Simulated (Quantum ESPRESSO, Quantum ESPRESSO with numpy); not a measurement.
# Band extrema and thermoelectric coefficients of CaO (Lime), part 4 of 4

Wanted: the gap, valleys, effective masses and constant-relaxation-time transport of CaO (Lime).

Quantum ESPRESSO 7.5; DFT PBE, scalar-relativistic, plane waves, PseudoDojo norm-conserving pseudopotentials, table sr-pbe-0.4.1-standard.

So far, gap on the ground-state mesh (eV): step 2 (a first look on a coarse mesh) 3.66; step 3 (ground state) 3.66.

**6. Transport from the interpolated bands**

The bands are interpolated by star functions and summed on a fine mesh. With rigid bands and one relaxation time τ, the Seebeck coefficient is free of τ and the conductivities scale with it.

This step: DFT PBE, scalar-relativistic, plane waves, PseudoDojo norm-conserving pseudopotentials, table sr-pbe-0.4.1-standard (Quantum ESPRESSO with numpy post-processing).

This step gave:

```
hole density-of-states mass at 300 K     : 3.35 m_e, all valleys
electron density-of-states mass at 300 K : 1.37 m_e, all valleys; rough where light
gap used                                 : 3.662 eV
```

Rigid bands, constant relaxation time; rows that the mesh does not resolve are left out; x, y and z agree. Transport, by row, the first 40 of 48 rows:

```csv
T (K),"doping (cm^-3, + holes)",mu - E_VBM (eV),S x (uV/K),sigma/tau x (1/(Ω m s)),kappa_e/tau x (W/(m K s)),S² sigma/tau x (W/(m K² s)),"R_H, B along z (cm³/C)",Lorenz number (1e-8 V²/K²),conductivity mass (m_e),minority/majority carriers,mean S with tau ~ 1/DOS (uV/K)
300,-1.00e21,3.921,-41.1,4.60e19,3.25e14,7.77e10,-0.00571,2.36,0.613,2.10e-67,-26
300,-3.00e20,3.776,-87.1,1.42e19,9.37e13,1.08e11,-0.019,2.2,0.595,1.90e-64,-60.4
300,-1.00e20,3.708,-152.3,4.82e18,2.96e13,1.12e11,-0.057,2.05,0.584,7.90e-63,-113.1
300,-3.00e19,3.661,-241.6,1.47e18,8.57e12,8.59e10,-0.19,1.94,0.575,1.60e-61,-195.9
300,-1.00e19,3.628,-331.7,4.94e17,2.81e12,5.43e10,-0.57,1.9,0.571,1.70e-60,-283.9
300,-3.00e18,3.596,-433.8,1.48e17,8.39e11,2.79e10,-1.9,1.88,0.569,2.00e-59,-385.3
300,-1.00e18,3.567,-528,4.95e16,2.79e11,1.38e10,-5.7,1.88,0.569,1.90e-58,-479.3
300,-1.00e17,3.507,-726.2,4.96e15,2.79e10,2.61e9,-57,1.88,0.569,1.90e-56,-677.5
300,1.00e17,0.1898,854.5,1.99e15,1.09e10,1.45e9,62.4,1.83,1.42,1.90e-56,804.4
300,1.00e18,0.1302,656.1,1.99e16,1.09e11,8.57e9,6.24,1.83,1.42,1.90e-58,606
300,3.00e18,0.1017,561.6,5.97e16,3.28e11,1.88e10,2.08,1.83,1.42,2.10e-59,511.5
300,1.00e19,0.0702,458.1,1.99e17,1.09e12,4.18e10,0.623,1.83,1.42,1.80e-60,408.4
300,3.00e19,0.0407,364.4,5.96e17,3.30e12,7.92e10,0.207,1.84,1.42,2.00e-61,315.5
300,1.00e20,0.0059,263.8,1.98e18,1.11e13,1.38e11,0.0616,1.87,1.42,1.50e-62,217.2
300,3.00e20,-0.0328,177.3,5.92e18,3.46e13,1.86e11,0.0202,1.95,1.43,1.10e-63,134.8
300,1.00e21,-0.0965,98.8,1.90e19,1.23e14,1.85e11,0.00602,2.15,1.48,2.90e-65,61.6
600,-1.00e21,3.913,-79.5,4.56e19,6.05e14,2.88e11,-0.00571,2.21,0.618,6.50e-34,-52.6
600,-3.00e20,3.757,-150.5,1.41e19,1.70e14,3.19e11,-0.019,2.02,0.601,4.40e-32,-113
600,-1.00e20,3.671,-232.4,4.74e18,5.47e13,2.56e11,-0.0571,1.92,0.594,7.10e-31,-188.1
600,-3.00e19,3.598,-330.9,1.43e18,1.62e13,1.57e11,-0.19,1.88,0.591,9.70e-30,-283.5
600,-1.00e19,3.538,-424,4.78e17,5.36e12,8.60e10,-0.571,1.87,0.589,9.30e-29,-375.6
600,-3.00e18,3.474,-527.2,1.44e17,1.60e12,3.99e10,-1.9,1.86,0.589,1.10e-27,-478.4
600,-1.00e18,3.417,-621.7,4.79e16,5.35e11,1.85e10,-5.71,1.86,0.589,9.50e-27,-572.9
600,-1.00e17,3.298,-820.1,4.79e15,5.35e10,3.22e9,-57.1,1.86,0.589,9.60e-25,-771.2
600,1.00e17,0.4383,950.2,1.87e15,2.19e10,1.69e9,61.2,1.96,1.51,9.60e-25,890.5
600,1.00e18,0.3193,751.8,1.87e16,2.19e11,1.06e10,6.12,1.96,1.51,9.50e-27,692.1
600,3.00e18,0.2624,657.2,5.61e16,6.58e11,2.42e10,2.04,1.96,1.51,1.10e-27,597.5
600,1.00e19,0.1999,553.5,1.87e17,2.20e12,5.73e10,0.612,1.96,1.51,9.50e-29,493.9
600,3.00e19,0.1424,459.3,5.60e17,6.60e12,1.18e11,0.204,1.96,1.51,1.00e-29,399.7
600,1.00e20,0.0778,356.9,1.86e18,2.21e13,2.37e11,0.0611,1.98,1.51,8.90e-31,297.5
600,3.00e20,0.0143,266.1,5.54e18,6.71e13,3.92e11,0.0203,2.02,1.53,8.70e-32,207
600,1.00e21,-0.0698,175.5,1.79e19,2.31e14,5.50e11,0.00608,2.15,1.58,5.10e-33,116.1
900,-1.00e21,3.899,-112.7,4.51e19,8.52e14,5.74e11,-0.00572,2.1,0.624,1.50e-22,-78.4
900,-3.00e20,3.726,-195.3,1.39e19,2.42e14,5.30e11,-0.019,1.94,0.609,4.50e-21,-153.1
900,-1.00e20,3.616,-282.7,4.67e18,7.89e13,3.73e11,-0.0571,1.88,0.604,5.60e-20,-236.6
900,-3.00e19,3.514,-383.7,1.40e18,2.35e13,2.07e11,-0.19,1.85,0.602,6.90e-19,-335.8
900,-1.00e19,3.426,-477.6,4.69e17,7.80e12,1.07e11,-0.571,1.85,0.601,6.40e-18,-429.2
900,-3.00e18,3.332,-581,1.41e17,2.34e12,4.75e10,-1.9,1.84,0.601,7.20e-17,-532.4
900,-1.00e18,3.247,-675.6,4.69e16,7.79e11,2.14e10,-5.71,1.84,0.601,6.50e-16,-627
900,-1.00e17,3.068,-874,4.69e15,7.78e10,3.58e9,-57.1,1.84,0.601,6.50e-14,-825.3
```

Mean of the diagonal. Seebeck coefficient against p-type doping:

```csv
p-type doping (cm^-3),300 K (μV/K),600 K (μV/K),900 K (μV/K)
1.0e17,854,950,1018
1.0e18,656,752,820
3.0e18,562,657,725
1.0e19,458,554,621
3.0e19,364,459,527
1.0e20,264,357,424
3.0e20,177,266,332
1.0e21,98.8,176,237
```

The density of states has structure finer than the step of the table below, so its rows give means over 0.2 eV, whole bins alone (the curve runs from -1.5 to 5.14 eV). Peaks (eV: height): -1.30: 1.74, -1.10: 9.61.

Density of states against energy, zero at the valence-band maximum; means over each step:

energy (eV), density of states (states/eV/cell) and a bar:
```
     -1.4       1.44 ######
     -1.2       3.45 ###############
     -1.0       7.11 ##############################
     -0.8       4.15 #################
     -0.6       3.17 #############
     -0.4       2.26 ##########
     -0.2       0.74 ###
      0.0       0.13 #
      0.2       0.00 
      0.4       0.00 
      0.6       0.00 
      0.8       0.00 
      1.0       0.00 
      1.2       0.00 
      1.4       0.00 
      1.6       0.00 
      1.8       0.00 
      2.0       0.00 
      2.2       0.00 
      2.4       0.00 
      2.6       0.00 
      2.8       0.00 
      3.0       0.00 
      3.2       0.00 
      3.4       0.00 
      3.6       0.01 
      3.8       0.11 
      4.0       0.19 #
      4.2       0.26 #
      4.4       0.32 #
      4.6       0.38 ##
      4.8       0.46 ##
      5.0       0.54 ##
```

Settings: bands on 24×24×24 points, 2526 star functions (5 a point), sums on 120×120×120; no shift of the gap.

The thermal density-of-states mass of electrons, 1.4 mₑ, agrees with 1.4 mₑ from the curvature and the valley count.

**7. Outcome**

| Item | Value |
| --- | --- |
| gap | 3.662 eV, indirect |
| valence-band maximum | Γ |
| conduction-band minimum | X |
| electron masses (mₑ) | 0.44, 0.44, 1.42 |
| electron valleys | 3 |
| hole masses along [100], from the top branch down (mₑ) | 2.88, 2.88, 0.357 |
| hole masses along [111], from the top branch down (mₑ) | 1.35, 1.35, 0.496 |
| Seebeck coefficient at 300 K, n-type 1e19 cm⁻³ (x, y, z) | -332, -332, -332 µV/K |
| Seebeck coefficient at 300 K, p-type 1e19 cm⁻³ (x, y, z) | 458, 458, 458 µV/K |

In words: CaO (Lime) has an indirect gap of 3.66 eV at this level, from Γ to X, with conductivity masses of 0.57 mₑ (from the curvature) for electrons and 1.4 mₑ (thermal average) for holes. The conduction valley is strongly anisotropic: its heaviest mass is 3.2 times its lightest. The valence top is 3-fold degenerate, so holes have several branches whose masses depend on direction. At 1e20 cm⁻³ and 300 K the power factor over τ is larger for holes, by a factor of 1.2; equal relaxation times are assumed, which favours heavy bands. Between 1e17 and 1e18 cm⁻³ the Seebeck coefficient of holes falls by 198 µV/K, the (k/e) ln 10 = 198 µV/K a decade of a non-degenerate gas. Semilocal functionals usually give gaps that are too small, and light masses that are too light along with them. Without spin–orbit coupling the valence top is threefold; the coupling would split off one band and change the heavy-hole masses.

Measured cost of this study's runs, whether or not they are used above (Quantum ESPRESSO's pw.x, PBE, CaO, 2 atoms, cutoff 84 Ry), all on 4 MPI ranks of Arm Neoverse V1, shared host:

| run | k-mesh | dense mesh | wall time |
| --- | --- | --- | --- |
| SCF | 6×6×6 | – | 3.2 s |
| SCF | 8×8×8 | – | 6.5 s |
| states at fixed density | 24×24×24 | 24×24×24 | 45 s |
| bands at fixed density | – | – | 19 s |

Each time is that of one step. Some steps read the files of earlier runs, which need not all be listed here.

[Launcher and loader lines and one remark on files are left out of these logs.]

[Logs are printed without paths, hosts, clocks, repeated set-up lines and the standing remarks that a program may print on its own settings, such as how far it seeks lower states.]

[Hosts, paths, dates, database ids (printed as entryN), source tags and the programs' standing remarks are cut or masked in the printed files.]
